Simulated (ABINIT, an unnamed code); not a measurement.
**PbI2 (P-3m1): bands and cutoff in G0W0 with ABINIT**

What does each rung of G0W0 on PbI2 (P-3m1) cost, and what does it buy?

Calculated with ABINIT 10.8.3; PBE and many-body steps on it, plane waves.

## Step 1: The starting structure

It takes space group P-3m1 (No. 164, trigonal). Conventional cell: a = 4.555 Å, b = 4.555 Å, c = 6.977 Å, α = 90.00°, β = 90.00°, γ = 120.00°. Nearest to Pb lie 6 I at 3.21 Å. Nearest to I lie 3 Pb at 3.21 Å. Farther neighbours and most contacts between anions are not listed.

The cell and positions come from the Crystallography Open Database and are kept as given unless a step says otherwise. Spin-orbit coupling is left out unless a step names it.

## Step 2: Empty states on the mesh, 3×3×2 mesh, 728 bands

This step: ABINIT 10.8.3; DFT, PBE, plane waves, norm-conserving pseudopotentials.

The sums over transitions need many empty states on a uniform mesh; this step solves for them.

run.abi

```
acell 3*1.0 Angstrom
rprim 
  4.554999999978 0.000000000005 0.000000000000
  -2.277499999993 3.944745714217 0.000000000000
  0.000000000000 0.000000000000 6.977000000000
ntypat 2
znucl 82 53
natom 3
typat 1 2 2
xred 
  0.000000000000 0.000000000000 0.000000000000
  0.333333333333 0.666666666667 0.265000000000
  0.666666666667 0.333333333333 0.735000000000
pp_dirpath "pseudos"
pseudos "Pb.upf, I.upf"
ecut 34
ngkpt 3 3 2
nshiftk 1
shiftk 0 0 0
kptopt 1
chksymbreak 0
iscf -2
irdden 1
istwfk *1
nband 728
nbdbuf 66
tolwfr 1e-09
nstep 60
prtvol 0
indata_prefix "in"
outdata_prefix "out"
tmpdata_prefix "tmp"
```

On the command line:

```sh
OMP_NUM_THREADS=2 mpirun -n 6 abinit run.abi > log
```

Numbers of over 12 decimals in the logs are rounded to 6 here.

Log:

```text
.Version 10.8.3 of ABINIT. v10.8.2 released Aug 2026.

 Symmetries : space group P-3 m 1 (#164); Bravais hP (primitive hexag.)
[... echo of the input left out ...]
== DATASET  1 ==================================================================
-   mpi_nproc: 6, omp_nthreads: 2 (-1 if OMP is not activated)

--- !DatasetInfo
iteration_state: {dtset: 1, }
dimensions: {natom: 3, nkpt: 6, mband: 728, nsppol: 1, nspinor: 1, nspden: 1, mpw: 8051, }
cutoff_energies: {ecut:  34.0, pawecutdg:  -1.0, }
[...]
6.43866    6.43866    6.44185    6.45098    6.45990    6.45994    6.46713    6.46721
   6.48401    6.55165    6.55542    6.55702    6.56356    6.56532    6.56930    6.58092
 prteigrs : prtvol=0 or 1, do not print more k-points.

== END DATASET(S) ==============================================================
================================================================================

 -outvars: echo values of variables after computation  --------
            nband         728
             nkpt           6
          spgroup         164
 [... the other variables as echoed above ...]

 Calculation completed.
```

Run time: 6.5 min. Hardware: 6 MPI ranks of Arm Neoverse V2, shared host; peak memory 1.1 GiB.

Numbers from this step:

| Property | Result |
| --- | --- |
| gap | 2.234 eV |
| k of the valence top | 0, 0, 0.5 |
| k of the conduction bottom | 0, 0, 0.5 |
| least direct gap | 2.234 eV |
| k points computed | 6 |
| lowest point of the top converged band, above the valence top | 159.3616 eV |

On this mesh the gap is 2.234 eV.

The density comes from a self-consistent run that is not shown.

## Step 3: Screening, 3×3×2 mesh, 114 bands, screening to 95.2 eV

The RPA dielectric matrix is built and inverted for each q.

This step: RPA screening on PBE, plane waves, norm-conserving pseudopotentials.

run.abi, as its differences from that of step 2:

```diff
@@ -21,10 +21,11 @@
 chksymbreak 0
-iscf -2
-irdden 1
 istwfk *1
-nband 728
-nbdbuf 66
-tolwfr 1e-09
-nstep 60
-prtvol 0
+occopt 1
+irdwfk 1
+optdriver 3
+nband 114
+ecuteps 3.5
+inclvkb 2
+awtr 1
+symchi 1
 indata_prefix "in"
```

On the command line:

```sh
OMP_NUM_THREADS=1 mpirun -n 16 abinit run.abi > log
```

Log:

```text
.Version 10.8.3 of ABINIT. v10.8.2 released Aug 2026.

 Symmetries : space group P-3 m 1 (#164); Bravais hP (primitive hexag.)
[... echo of the input left out ...]
== DATASET  1 ==================================================================
-   mpi_nproc: 16, omp_nthreads: 1 (-1 if OMP is not activated)

--- !DatasetInfo
iteration_state: {dtset: 1, }
dimensions: {natom: 3, nkpt: 6, mband: 114, nsppol: 1, nspinor: 1, nspden: 1, mpw: 8051, }
cutoff_energies: {ecut:  34.0, pawecutdg:  -1.0, }
electrons: {nelect:   7.20000000E+01, charge:   0.00000000E+00, occopt:   1.00000000E+00, tsmear:   1.00000000E-02, }

 SCREENING: Calculation of the susceptibility and dielectric matrices

 Based on a program developped by R.W. Godby, V. Olevano, G. Onida, and L. Reining.
 Incorporated in ABINIT by V. Olevano, G.-M. Rignanese, and M. Torrent.
.Using double precision arithmetic ; gwpc =  8

[... cell and pseudopotentials left out ...]
--------------------------------------------------------------------------------

 ==== K-mesh for the wavefunctions ====
 Number of points in the irreducible wedge :     6
[... list of points left out ...]
 Together with 12 symmetry operations and time-reversal symmetry
 yields    18 points in the full Brillouin Zone.

 ==== Q-mesh for the screening function ====
 Number of points in the irreducible wedge :     6
[... list of points left out ...]
 Together with 12 symmetry operations and time-reversal symmetry
 yields    18 points in the full Brillouin Zone.

 setmesh: FFT mesh size selected  =    25x   25x   45
          total number of points  =        28125

 vcoul_init : cutoff-mode = AUXILIARY_FUNCTION
 q-points for optical limit:   1
     1)      0.000010    0.000020    0.000030

- screening: taking advantage of time-reversal symmetry
- Maximum band index for partially occupied states nbvw = 36
- Remaining bands to be divided among processors   nbcw = 78
- Number of bands treated by each node ~4

 Number of electrons calculated from density =   72.0000; Expected =   72.0000
 average of density, n =  0.085106
 r_s =    1.4103
 omega_plasma =   28.1407 [eV]

 calculating chi0 at frequencies [eV] :
  1    0.000000E+00    0.000000E+00
  2    0.000000E+00    2.814074E+01

--------------------------------------------------------------------------------
  q-point number  1        q = ( 0.000000, 0.000000, 0.000000) [r.l.u.]
--------------------------------------------------------------------------------
[... chi0 elements left out ...]
 For q-point:  0.000010 0.000020 0.000030
  dielectric constant =   6.0822
  dielectric constant without local fields =   7.5317

  Average fulfillment of the sum rule on Im[epsilon] for q-point    1 :     47.08  [%]
[... wings left out ...]
  q-point number  2        q = ( 0.333333, 0.000000, 0.000000) [r.l.u.]
--------------------------------------------------------------------------------
[... chi0 elements left out ...]
  Average fulfillment of the sum rule on Im[epsilon] for q-point    2 :     52.50  [%]

 [... 4 further q-points ...]
```

The job ended after 17 s (16 MPI ranks; peak memory 3.7 GiB).

Numbers from this step:

```yaml
eps_infinity_with_local_fields_on_this_mesh_along_the_program_s_q_direction: 6.082
the_same_without_local_fields: 7.532
plasma_frequency: 28.14 eV
plane_waves_in_the_screening_matrix: 263
```

Local fields lower ε∞ by 19 %. On a Γ-centred mesh this coarse the value itself is usually too large, while a short band sum pulls it down.

## Step 4: 114 bands, 95.2 eV

The self-energy is evaluated for the states that the input lists, and the levels follow from it, in one-shot runs by the linearised quasiparticle equation.

This step: G0W0 on PBE, plane waves, norm-conserving pseudopotentials.

run.abi, as its differences from that of step 3:

```diff
@@ -24,8 +24,17 @@
 irdwfk 1
-optdriver 3
+optdriver 4
 nband 114
+gwcalctyp 0
+ecutsigx 34
+symsigma 1
+nkptgw 2
+kptgw 
+  0.0000000000 0.0000000000 0.5000000000
+  0.0000000000 0.0000000000 0.0000000000
+bdgw 
+  34 39
+  34 39
 ecuteps 3.5
-inclvkb 2
-awtr 1
-symchi 1
+irdscr 1
+ppmodel 1
 indata_prefix "in"
```

Log:

```text
.Version 10.8.3 of ABINIT. v10.8.2 released Aug 2026.

 Symmetries : space group P-3 m 1 (#164); Bravais hP (primitive hexag.)
[... echo of the input left out ...]
== DATASET  1 ==================================================================
-   mpi_nproc: 16, omp_nthreads: 1 (-1 if OMP is not activated)

--- !DatasetInfo
iteration_state: {dtset: 1, }
dimensions: {natom: 3, nkpt: 6, mband: 114, nsppol: 1, nspinor: 1, nspden: 1, mpw: 8051, }
cutoff_energies: {ecut:  34.0, pawecutdg:  -1.0, }
electrons: {nelect:   7.20000000E+01, charge:   0.00000000E+00, occopt:   1.00000000E+00, tsmear:   1.00000000E-02, }

 SIGMA: Calculation of the GW corrections

 Based on a program developped by R.W. Godby, V. Olevano, G. Onida, and L. Reining.
 Incorporated in ABINIT by V. Olevano, G.-M. Rignanese, and M. Torrent.
.Using double precision arithmetic ; gwpc =  8

[... cell and pseudopotentials left out ...]
--------------------------------------------------------------------------------

 ==== K-mesh for the wavefunctions ====
 Number of points in the irreducible wedge :     6
[... list of points left out ...]
 Together with 12 symmetry operations and time-reversal symmetry
 yields    18 points in the full Brillouin Zone.

 ==== Q-mesh for screening function ====
 Number of points in the irreducible wedge :     6
[... list of points left out ...]
 Together with 12 symmetry operations and time-reversal symmetry
 yields    18 points in the full Brillouin Zone.

 vcoul_init : cutoff-mode = AUXILIARY_FUNCTION
 q-points for optical limit:   1
     1)      0.000010    0.000020    0.000030
 setmesh: FFT mesh size selected  =    40x   40x   72
          total number of points  =       115200

 Number of electrons calculated from density =   72.0000; Expected =   72.0000
 average of density, n =  0.085106
 r_s =    1.4103
 omega_plasma =   28.1407 [eV]

 === KS Band Gaps ===
  >>>> For spin  1
   Minimum direct gap =   2.2338 [eV], located at k-point      :   0.0000  0.0000  0.5000
   Fundamental gap    =   2.2338 [eV], Top of valence bands at :   0.0000  0.0000  0.5000
                                       Bottom of conduction at :   0.0000  0.0000  0.5000
 SIGMA fundamental parameters:
 PLASMON POLE MODEL  1
 number of plane-waves for SigmaX                 8051
 number of plane-waves for SigmaC and W            263
 number of plane-waves for wavefunctions          8051
 number of bands                                   114
 number of independent spin polarizations            1
 number of spinorial components                      1
 number of k-points in IBZ                           6
 number of q-points in IBZ                           6
 number of symmetry operations                      12
 number of k-points in BZ                           18
 number of q-points in BZ                           18
 number of frequencies for dSigma/dE                 9
 frequency step for dSigma/dE [eV]                0.25
 number of omega for Sigma on real axis              0
 max omega for Sigma on real axis  [eV]           0.00
 zcut for avoiding poles [eV]                     0.10

 EPSILON^-1 parameters (SCR file):
 dimension of the eps^-1 matrix on file            263
 dimension of the eps^-1 matrix used               263
 number of plane-waves for wavefunctions          8051
 number of bands                                   114
 number of q-points in IBZ                           6
 number of frequencies                               2
 number of real frequencies                          1
 number of imag frequencies                          1

 matrix elements of self-energy operator (all in [eV])

 Perturbative Calculation

--- !SelfEnergy_ee
iteration_state: {dtset: 1, }
kpoint     : [   0.000,    0.000,    0.500, ]
spin       : 1
KS_gap     :    2.234
QP_gap     :    2.977
Delta_QP_KS:    0.743
data: !SigmaeeData |
     Band     E0 <VxcDFT>   SigX SigC(E0)      Z dSigC/dE  Sig(E)    E-E0       E
       34   3.214 -13.619 -16.284   2.227   0.798  -0.253 -13.969  -0.350   2.864
       35   3.214 -13.619 -16.284   2.227   0.798  -0.253 -13.969  -0.350   2.864
       36   3.966 -13.941 -15.803   1.677   0.806  -0.241 -14.090  -0.149   3.816
       37   6.200  -9.978  -6.277  -2.982   0.827  -0.210  -9.384   0.594   6.794
       38   7.163 -10.948  -7.106  -2.896   0.821  -0.218 -10.172   0.776   7.939
       39   7.163 -10.948  -7.106  -2.896   0.821  -0.218 -10.172   0.776   7.939

--- !SelfEnergy_ee
iteration_state: {dtset: 1, }
kpoint     : [   0.000,    0.000,    0.000, ]
spin       : 1
KS_gap     :    3.192
QP_gap     :    4.100
Delta_QP_KS:    0.908
data: !SigmaeeData |
     Band     E0 <VxcDFT>   SigX SigC(E0)      Z dSigC/dE  Sig(E)    E-E0       E
[...]
37   6.445 -10.167  -6.467  -2.944   0.824  -0.214  -9.544   0.623   7.068
       38   7.346 -11.220  -7.300  -2.927   0.819  -0.221 -10.406   0.814   8.160
       39   7.346 -11.220  -7.300  -2.927   0.819  -0.221 -10.406   0.814   8.160

== END DATASET(S) ==============================================================
================================================================================

 -outvars: echo values of variables after computation  --------
           etotal      0.0000000000E+00
            nband         114
             nkpt           6
          spgroup         164
 [... the other variables as echoed above ...]

 Calculation completed.
```

Elapsed: 5.1 s, on 16 MPI ranks; peak memory 2.7 GiB; 80 s of CPU time.

Numbers from this step:

```
G0W0 gap on the points computed              : 2.978 eV
starting gap on the mesh                     : 2.234 eV
k of the valence top                         : 0, 0, 0.5
k of the conduction bottom                   : 0, 0, 0.5
Z at the valence top                         : 0.806
Z at the conduction bottom                   : 0.827
least direct G0W0 gap on the computed points : 2.978 eV
```

The gap on the mesh goes from 2.23 eV to 2.98 eV, a correction of +0.74 eV.

## Step 5: Screening, 3×3×2 mesh, 291 bands, screening to 176.9 eV

This step: RPA screening on PBE, plane waves, norm-conserving pseudopotentials.

run.abi, as its differences from that of step 4:

```diff
@@ -24,17 +24,8 @@
 irdwfk 1
-optdriver 4
-nband 114
-gwcalctyp 0
-ecutsigx 34
-symsigma 1
-nkptgw 2
-kptgw 
-  0.0000000000 0.0000000000 0.5000000000
-  0.0000000000 0.0000000000 0.0000000000
-bdgw 
-  34 39
-  34 39
-ecuteps 3.5
-irdscr 1
-ppmodel 1
+optdriver 3
+nband 291
+ecuteps 6.5
+inclvkb 2
+awtr 1
+symchi 1
 indata_prefix "in"
```

Log:

```text
.Version 10.8.3 of ABINIT. v10.8.2 released Aug 2026.

 Symmetries : space group P-3 m 1 (#164); Bravais hP (primitive hexag.)
[... echo of the input left out ...]
== DATASET  1 ==================================================================
-   mpi_nproc: 16, omp_nthreads: 1 (-1 if OMP is not activated)

--- !DatasetInfo
iteration_state: {dtset: 1, }
dimensions: {natom: 3, nkpt: 6, mband: 291, nsppol: 1, nspinor: 1, nspden: 1, mpw: 8051, }
cutoff_energies: {ecut:  34.0, pawecutdg:  -1.0, }
electrons: {nelect:   7.20000000E+01, charge:   0.00000000E+00, occopt:   1.00000000E+00, tsmear:   1.00000000E-02, }

 SCREENING: Calculation of the susceptibility and dielectric matrices

 Based on a program developped by R.W. Godby, V. Olevano, G. Onida, and L. Reining.
 Incorporated in ABINIT by V. Olevano, G.-M. Rignanese, and M. Torrent.
.Using double precision arithmetic ; gwpc =  8

[... cell and pseudopotentials left out ...]
--------------------------------------------------------------------------------

 ==== K-mesh for the wavefunctions ====
 Number of points in the irreducible wedge :     6
[... list of points left out ...]
 Together with 12 symmetry operations and time-reversal symmetry
 yields    18 points in the full Brillouin Zone.

 ==== Q-mesh for the screening function ====
 Number of points in the irreducible wedge :     6
[... list of points left out ...]
 Together with 12 symmetry operations and time-reversal symmetry
 yields    18 points in the full Brillouin Zone.

 setmesh: FFT mesh size selected  =    30x   30x   50
          total number of points  =        45000

 vcoul_init : cutoff-mode = AUXILIARY_FUNCTION
 q-points for optical limit:   1
     1)      0.000010    0.000020    0.000030

- screening: taking advantage of time-reversal symmetry
- Maximum band index for partially occupied states nbvw = 36
- Remaining bands to be divided among processors   nbcw = 255
- Number of bands treated by each node ~15

 Number of electrons calculated from density =   72.0000; Expected =   72.0000
 average of density, n =  0.085106
 r_s =    1.4103
 omega_plasma =   28.1407 [eV]

 calculating chi0 at frequencies [eV] :
  1    0.000000E+00    0.000000E+00
  2    0.000000E+00    2.814074E+01

--------------------------------------------------------------------------------
  q-point number  1        q = ( 0.000000, 0.000000, 0.000000) [r.l.u.]
--------------------------------------------------------------------------------
[... chi0 elements left out ...]
 For q-point:  0.000010 0.000020 0.000030
  dielectric constant =   6.0888
  dielectric constant without local fields =   7.5594

  Average fulfillment of the sum rule on Im[epsilon] for q-point    1 :     72.84  [%]
[... wings left out ...]
  q-point number  2        q = ( 0.333333, 0.000000, 0.000000) [r.l.u.]
--------------------------------------------------------------------------------
[... chi0 elements left out ...]
  Average fulfillment of the sum rule on Im[epsilon] for q-point    2 :     76.55  [%]

 [... 4 further q-points ...]
```

It took 95 s on 16 MPI ranks; peak memory 6 GiB; 25 min of CPU time.

Numbers from this step:

```yaml
eps_infinity_with_local_fields_on_this_mesh_along_the_program_s_q_direction: 6.089
the_same_without_local_fields: 7.559
plasma_frequency: 28.14 eV
plane_waves_in_the_screening_matrix: 651
```

(Part 1 of 2 ends here.)

[Paths, hosts, dates, memory and timing lines, banners, echoed tables and standing remarks are left out of the program output.]

[Logs are printed without paths, hosts, clocks, repeated set-up lines and the standing remarks that a program may print on its own settings, such as how far it seeks lower states.]

[Runs of the session that timed out or met a known fault of the program may be left out.]

[Hosts, paths, dates, database ids (printed as entryN), source tags and the programs' standing remarks are cut or masked in the printed files.]

[G0W0 gaps are taken among the corrected bands and points alone; a level outside them can change the order at an edge.]

[Where the unnamed code stands beside ABINIT at settings called matched, ABINIT's density can come from a denser mesh and the files from another edition; pairs whose starting gaps differed by over 0.03 eV were left out, so agreement reads better than it is.]
